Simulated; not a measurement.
## From HSE06 to G0W0: Te2Mo (layers cut from the bulk crystal)

Aim: the quasiparticle gap of Te2Mo (layers cut from the bulk crystal), starting from HSE06.

Calculated with the unnamed code; HSE06, then G0W0 on it, plane waves, PAW.

## Step 1: The starting structure

The cell holds 6 atoms: 4 Te and 2 Mo. Its edges and angles: a = 3.439 Å, b = 3.439 Å, c = 43.800 Å, α = 90.0°, β = 90.0°, γ = 120.0°. It derives from Te2Mo. Regions: layer 1, 3 atoms (2 Te and 1 Mo); layer 2, 3 atoms (2 Te and 1 Mo). Vacuum lies along c.

The structure was relaxed with PBEsol-D3(BJ). The runs that relaxed it are not among those shown. Spin-orbit coupling is left out unless a step names it. The default PAW set here is soft_2. Its files were made with PBE. The Coulomb interaction is cut off across the vacuum.

## Step 2: HSE06 levels on the mesh and at the corners of the zone

HSE06 mixes in a quarter of exact exchange at short range. Exchange couples all pairs of k points, which makes a full band path dear, so levels are read on the mesh and at chosen points.

This step: DFT, HSE06, plane waves, PAW.

The input, input.yaml:

```yaml
crystal:
  lattice:
    - [3.4389077306, 0.0, 0.0]
    - [-1.7194538653, 2.978181456, 0.0]
    - [0.0, 0.0, 43.8]
  atoms:
    - { symbol: Te, position: [0.3333333333, 0.6666666667, 0.3824180727] }
    - { symbol: Mo, position: [0.6666666667, 0.3333333333, 0.4238418147] }
    - { symbol: Te, position: [0.3333333333, 0.6666666667, 0.4653490213] }
    - { symbol: Te, position: [0.6666666667, 0.3333333333, 0.5346509787] }
    - { symbol: Mo, position: [0.3333333333, 0.6666666667, 0.5761581853] }
    - { symbol: Te, position: [0.6666666667, 0.3333333333, 0.6175819273] }
  periodic: [true, true, false]
kpoints:
  mp_grid: { grid: [6, 6, 1] }
  band_path:
    path:
      - [0.0, 0.0, 0.0]
      - [0.5, 0.0, 0.0]
      - [0.3333333333, 0.3333333333, 0.0]
      - [0.2222222222, 0.2222222222, 0.0]
    npoints: 1
hamiltonian:
  xc: hse06
scf:
  occupations: { method: fixed }
  n_extra_bands: 6
output:
  eigenvalues: true
```

Run with:

```sh
$ dft run input.yaml --threads 32 --pin off --max-ram 129024MiB --backend cuda --events-out ev --progress --plain --runs-dir out --devices 1 --max-vram 157GiB  # rebuilt from the run's record
```

Numbers of over 12 decimals in the logs are rounded to 6 here.

The program printed:

```text
scf.n_extra_bands = 6 over 46 filled bands (N_el = 92.0): the run solves 52 bands
GPUs: using 1 of 1 available (devices: 1).
Engine: dft, aarch64-unknown-linux-gnu
Pseudopotentials: kind: paw
Pseudopotential: Te, paw, valence charge 16, recommended cutoff 420 eV (normal), Te.paw
Pseudopotential: Mo, paw, valence charge 14, recommended cutoff 420 eV (normal), Mo.paw
Functional definition: HSE06
  parameter a = 0.25
  parameter omega = 0.11/bohr
  exchange = pbe_x - a*pbe_x_sr(omega) + a*exact_x_sr(omega)
  correlation = pbe_c
davidson cushion auto → on  (no smearing: the cushion is to keep the highest requested band from converging to the state above it; pin scf.eigensolver.cushion to override)
device memory: the entry about to start is reckoned to put 9.5 GiB on a device that reports 182.5 GiB free (of which the cap on the GPU budget leaves the run 157.0 GiB)
GPU FFT provider: cuFFT
GPU libraries: cuBLAS 13.8.1, cuFFT 12.4.0, cuSOLVER 12.3.2
GPU matrix products: emulated (plane waves: as basis.precision tells), large ones in fixed point in workspaces of 1.00 GiB
Crystal: 6 atoms, lattice volume = 448.586 Å³
Basis set: ecut = 420 eV, 8715 PW (Γ)
Bands: 52, of which v1, the nominal top of the filled ones, is band 46 counted from 1 (45 counted from 0)
Symmetry: 12 space group operations
Space group: P-3m1 (ITA 164), of the structure as read, at distance tolerance 7.7e-5 Å
k-points: 7 of 36
Non-local potential: Te, projectors of the file, l = 0: 2, l = 1: 2, l = 2: 2, l = 3: 2
Non-local potential: Mo, projectors of the file, l = 0: 3, l = 1: 2, l = 2: 2, l = 3: 1
PAW form: soft (Blöchl's): semilocal exchange-correlation on the pseudo side does not see the compensation charge
PAW frozen core: Te, regenerated for the run's functional, and the local potential with it (the file was generated under x = pbe(κ = 0.804, μ = 0.219515), c = pbe(β = 0.066725))
PAW frozen core: Mo, regenerated for the run's functional, and the local potential with it (the file was generated under x = pbe(κ = 0.804, μ = 0.219515), c = pbe(β = 0.066725))
PAW one-centre angular grid: Te, 590 points (default); XC on 64 Gauss nodes
PAW one-centre angular grid: Mo, 590 points (default); XC on 64 Gauss nodes
Initial density: superposition of atomic densities (neutral atoms: chi_scale 0, normalization atom), corrected by the library's trained network
Initial wavefunctions: pseudopotential atomic-orbital guess
GPU buffer pool allocated for 172800 grid points (all kernels)
GPU transforms: local potential and band sums: pruned to the plane-wave sphere, on 24×24×300
Functional: x = pbe(κ = 0.804, μ = 0.219515), c = pbe(β = 0.066725), warm-up for x = pbe(κ = 0.804, μ = 0.219515) + 0.25 (exact − pbe) at short range (hse, ω = 0.207870 Å⁻¹), c = pbe(β = 0.066725); HSE06 as pw.x's `hse` composes it (authors' and Libxc's form: `xc: wpbeh`)
SCF iter   1: F=—  HF=-37833.141699 eV  |F-HF|=—  |Δ(HF+E_count)|=         —  Δρ=2.95e-3  dr2=1.16e-1  ethr=1.77e-3  ⟨swp⟩=6.7  Hψ=1571  notcnv=0
preconditioner: auto → none  [insulator: Δε(μ)=0.724 eV  Ē_g=6.625 eV  n_scr=28 (ndim 8)  ℏωp=10.5 eV  f_vac=0.675]
SCF iter   2: F=—  HF=-37833.382369 eV  |F-HF|=—  |Δ(HF+E_count)|=   2.41e-1  Δρ=5.73e-3  dr2=3.12e0  ethr=1.27e-4  ⟨swp⟩=5.3  Hψ=1061  notcnv=0
SCF iter   3: F=—  HF=-37833.148038 eV  |F-HF|=—  |Δ(HF+E_count)|=   2.34e-1  Δρ=1.25e-3  dr2=1.45e-2  ethr=1.27e-4  ⟨swp⟩=4.3  Hψ=969  notcnv=0
SCF iter   4: F=—  HF=-37833.152197 eV  |F-HF|=—  |Δ(HF+E_count)|=   4.16e-3  Δρ=9.97e-4  dr2=1.55e-2  ethr=1.58e-5  ⟨swp⟩=3.7  Hψ=880  notcnv=0
iter 5 solved again at ethr=1.20e-6 eV; its pass at ethr=1.58e-5 eV (dr2=1.11e-3 eV) is discarded
SCF iter   5: F=—  HF=-37833.150732 eV  |F-HF|=—  |Δ(HF+E_count)|=   1.47e-3  Δρ=3.93e-4  dr2=1.21e-3  ethr=1.20e-6  ⟨swp⟩=2.9  Hψ=1672  notcnv=0
SCF iter   6: F=—  HF=-37833.150849 eV  |F-HF|=—  |Δ(HF+E_count)|=   1.17e-4  Δρ=1.17e-4  dr2=6.37e-5  ethr=1.20e-6  ⟨swp⟩=2.9  Hψ=822  notcnv=0
SCF iter   7: F=-37833.150873 eV  HF=-37833.150873 eV  |F-HF|=2.32e-8  |Δ(HF+E_count)|=   2.39e-5  Δρ=2.62e-5  dr2=2.13e-6  ethr=6.92e-8  ⟨swp⟩=4.1  Hψ=983  notcnv=0
SCF 1 stopped early in 7 iterations: F = -37833.150873 eV  dr2 = 2.13e-6
  greatest PAW one-centre occupation: 0.998 electrons in one spin orbital (limit 2), on the Mo atom at site 4 (counted from 0), in its partial waves of l = 0
device memory: the entry about to start is reckoned to put 10.3 GiB (of the 10.6 GiB reckoned in all, the device holds 0.2 GiB already) on a device that reports 182.3 GiB free (of which the cap on the GPU budget leaves the run 156.8 GiB)
GPU FFT provider: cuFFT
GPU libraries: cuBLAS 13.8.1, cuFFT 12.4.0, cuSOLVER 12.3.2
GPU matrix products: emulated (plane waves: as basis.precision tells), large ones in fixed point in workspaces of 1.00 GiB
Initial density: handed on by an earlier stage of this run
Initial wavefunctions: those handed on with the density
GPU buffer pool allocated for 172800 grid points (all kernels)
GPU transforms: local potential and band sums: pruned to the plane-wave sphere, on 24×24×300
Functional: x = pbe(κ = 0.804, μ = 0.219515) + 0.25 (exact − pbe) at short range (hse, ω = 0.207870 Å⁻¹), c = pbe(β = 0.066725); HSE06 as pw.x's `hse` composes it (authors' and Libxc's form: `xc: wpbeh`)
Exchange kernel: α = 0.2500, screened, ω = 0.2079 Å⁻¹, Wigner–Seitz truncation, v(0) = 1045.8545 eV·Å³, q-mesh 6×6×1, nearest image of the exchange supercell L = 20.63 Å, pair-density grid 18×18×192, without the augmentation charges, whose exchange is taken in its separable form by FFT convolution over the k-point mesh (sized by the pseudopotential files, 20×20×300 at the most), smooth part of the exact exchange by density-matrix convolution in up to 10.52 GiB of GPU memory as planned if the GPU has room (build and FFT work areas not counted)
Frozen-core exchange: fock
SCF iter   1: F=—  HF=-37855.001965 eV  |F-HF|=—  |Δ(HF+E_count)|=         —  Δρ=5.54e-3  dr2=3.01e-1  ethr=2.32e-8  ⟨swp⟩=10.9  Hψ=2403  notcnv=0
preconditioner: auto → none  [insulator: Δε(μ)=1.163 eV  Ē_g=7.764 eV  n_scr=28 (ndim 8)  ℏωp=10.5 eV  f_vac=0.675]
SCF iter   2: F=—  HF=-37855.142226 eV  |F-HF|=—  |Δ(HF+E_count)|=   1.40e-1  Δρ=8.80e-3  dr2=1.43e0  ethr=2.32e-8  ⟨swp⟩=9.0  Hψ=2299  notcnv=0  defer=2  recentre
SCF iter   3: F=—  HF=-37854.960770 eV  |F-HF|=—  |Δ(HF+E_count)|=   1.81e-1  Δρ=2.60e-3  dr2=5.43e-2  ethr=2.32e-8  ⟨swp⟩=8.7  Hψ=2227  notcnv=0  defer=2
SCF iter   4: F=—  HF=-37854.967022 eV  |F-HF|=—  |Δ(HF+E_count)|=   6.25e-3  Δρ=1.17e-3  dr2=1.07e-2  ethr=2.32e-8  ⟨swp⟩=6.4  Hψ=1769  notcnv=0
SCF iter   5: F=—  HF=-37854.965227 eV  |F-HF|=—  |Δ(HF+E_count)|=   1.79e-3  Δρ=3.50e-4  dr2=7.11e-4  ethr=2.32e-8  ⟨swp⟩=5.9  Hψ=1579  notcnv=0
SCF iter   6: F=—  HF=-37854.967307 eV  |F-HF|=—  |Δ(HF+E_count)|=   2.08e-3  Δρ=4.30e-4  dr2=2.57e-3  ethr=2.32e-8  ⟨swp⟩=5.0  Hψ=1407  notcnv=0
SCF iter   7: F=-37854.966936 eV  HF=-37854.966938 eV  |F-HF|=2.02e-6  |Δ(HF+E_count)|=   3.70e-4  Δρ=2.30e-5  dr2=5.97e-6  ethr=2.32e-8  ⟨swp⟩=5.0  Hψ=1210  notcnv=0
SCF 2 stopped early in 7 iterations: F = -37854.966936 eV  dr2 = 5.97e-6
hybrid outer 1: dexx = +1.999e-2 eV, tail = 2.35e-4 eV
GPU FFT provider: cuFFT
GPU libraries: cuBLAS 13.8.1, cuFFT 12.4.0, cuSOLVER 12.3.2
GPU matrix products: emulated (plane waves: as basis.precision tells), large ones in fixed point in workspaces of 1.00 GiB
GPU buffer pool allocated for 172800 grid points (all kernels)
GPU transforms: local potential and band sums: pruned to the plane-wave sphere, on 24×24×300
Exchange kernel: α = 0.2500, screened, ω = 0.2079 Å⁻¹, Wigner–Seitz truncation, v(0) = 1045.8545 eV·Å³, q-mesh 6×6×1, nearest image of the exchange supercell L = 20.63 Å, pair-density grid 18×18×192, without the augmentation charges, whose exchange is taken in its separable form by FFT convolution over the k-point mesh (sized by the pseudopotential files, 20×20×300 at the most), smooth part of the exact exchange by density-matrix convolution in up to 10.52 GiB of GPU memory as planned if the GPU has room (build and FFT work areas not counted)
Frozen-core exchange: fock
SCF iter   1: F=—  HF=-37854.967109 eV  |F-HF|=—  |Δ(HF+E_count)|=         —  Δρ=2.37e-5  dr2=2.78e-6  ethr=1.27e-6  ⟨swp⟩=2.0  Hψ=805  notcnv=0
preconditioner: auto → none  [insulator: Δε(μ)=1.172 eV  Ē_g=7.685 eV  n_scr=28 (ndim 8)  ℏωp=10.5 eV  f_vac=0.676]
SCF iter   2: F=—  HF=-37854.967112 eV  |F-HF|=—  |Δ(HF+E_count)|=   3.14e-6  Δρ=1.63e-5  dr2=1.76e-6  ethr=2.66e-9  ⟨swp⟩=4.6  Hψ=1351  notcnv=0
SCF iter   3: F=—  HF=-37854.967111 eV  |F-HF|=—  |Δ(HF+E_count)|=   3.90e-7  Δρ=6.96e-6  dr2=3.38e-7  ethr=1.80e-9  ⟨swp⟩=2.4  Hψ=810  notcnv=0
iter 4 solved again at ethr=2.82e-12 eV; its pass at ethr=2.53e-10 eV (dr2=2.59e-9 eV) is discarded
SCF iter   4: F=-37854.967111 eV  HF=-37854.967111 eV  |F-HF|=1.51e-9  |Δ(HF+E_count)|=   2.35e-8  Δρ=9.95e-7  dr2=2.40e-8  ethr=2.85e-12 (applied; sched 2.82e-12)  ⟨swp⟩=4.0  Hψ=2200  notcnv=0
eigensolver tolerance schedule calibrated: the retry pair's looser diagonalisation under-reported the residual by θ = 0.23 (0.12/decade); ethr = c·dr2/N_el runs at the constant in force after the calibration composes with the one it found (an armed cap, an earlier calibration), c = 7.5e-2
SCF 3 converged in 4 iterations: F = -37854.967111 eV  dr2 = 2.40e-8
hybrid outer 2: dexx = +3.039e-6 eV, tail = 8.16e-8 eV, Δε = 1.33e-3 eV (about 5.23e-5 eV left of the loop's levels)
device memory: the entry about to start is reckoned to put 1.6 GiB on a device that reports 182.4 GiB free (of which the cap on the GPU budget leaves the run 157.0 GiB)
NSCF: frozen V_eff on 4 k-points
hybrid SCF converged: 2 outer / 11 inner (+7 warm-up), last move |dexx| = 3.04e-6 eV, tail = 8.16e-8 eV
Stability not checked: this state was not tested for a lower state beside it, because the functional holds exact exchange (a hybrid, or Hartree-Fock), whose exchange loop this test does not read (fock_operator; see scf.lower_state_search)
Free energy (F): -37854.967112 eV
Frozen-core exchange: fock
Harris-Foulkes:  -37854.967112 eV  (|F-HF|=1.51e-9)
Internal energy: -37854.967112 eV  (E = F + TS)
E sigma→0 (E₀):  -37854.967112 eV
Fermi energy:    -4.829197 eV
--- Per-component energies (eV) ---
  E_band       = -2920.124086
  E_kinetic    = 1611.096641
  E_local      = -506804.452338  (includes V_loc(G=0)·N_el)
  E_nonlocal   = -961.552850
  E_hartree    = 253057.022465
  E_xc         = -698.145022
  E_vxc        = -703.645062  (∫ρ·V_xc dr)
  E_exx        = -265.331020  (= α·E_x^exact, valence–valence)
  E_paw        = -24979.761359  (= ΣΔE_a)
  E_vpaw       = -1644.934550  (= ΣTr[D̂ρ^β])
  E_aug_tail   = -0.000626  (compensation charges beyond the density's cutoff)
  E_ewald      = 241187.758324
  E_core_change = -1.601326  (= ΣΔE_core)
  E_smearing   = -0.000000  (= −TS)
  E_closure    = 0.000000  (closes the sum)
  Σ components = -37854.967112   (vs F -37854.967112, Δ=2.91e-11)
--- Band table (eV; the first three rows and the last of 7) ---
[... rows of the band table ...]
  the weakly bound empty levels are not read free of the cell's end (exact_exchange)
```

The job ended after 6.9 s (1 × NVIDIA GB200 with 32 threads of Arm Neoverse V2, shared host; peak memory 2.7 GiB).

Numbers from this step:

```
gap                             : 1.146 eV
valence top at                  : Γ
conduction bottom at            : k = (0.222, 0.222, 0.000)
least direct gap                : 1.724 eV
cell height                     : 43.8 Å
thickness between outer atoms   : 10.30 Å
ionisation potential (top face) : 4.829 eV
electron affinity (top face)    : 3.683 eV
exact-exchange fraction         : 0.25
```

The gap is indirect, with the least direct gap 0.58 eV higher.

(Continued in part 2 of 2.)

[Paths, hosts, dates, memory and timing lines, banners, echoed tables and standing remarks are left out of the program output.]

[Logs are printed without paths, hosts, clocks, repeated set-up lines and the standing remarks that a program may print on its own settings, such as how far it seeks lower states.]

[Runs of the session that timed out or met a known fault of the program may be left out.]

[Cells called generated may have been cut or substituted from an entry of the Crystallography Open Database or the Materials Project.]

[Hosts, paths, dates, database ids (printed as entryN), source tags and the programs' standing remarks are cut or masked in the printed files.]
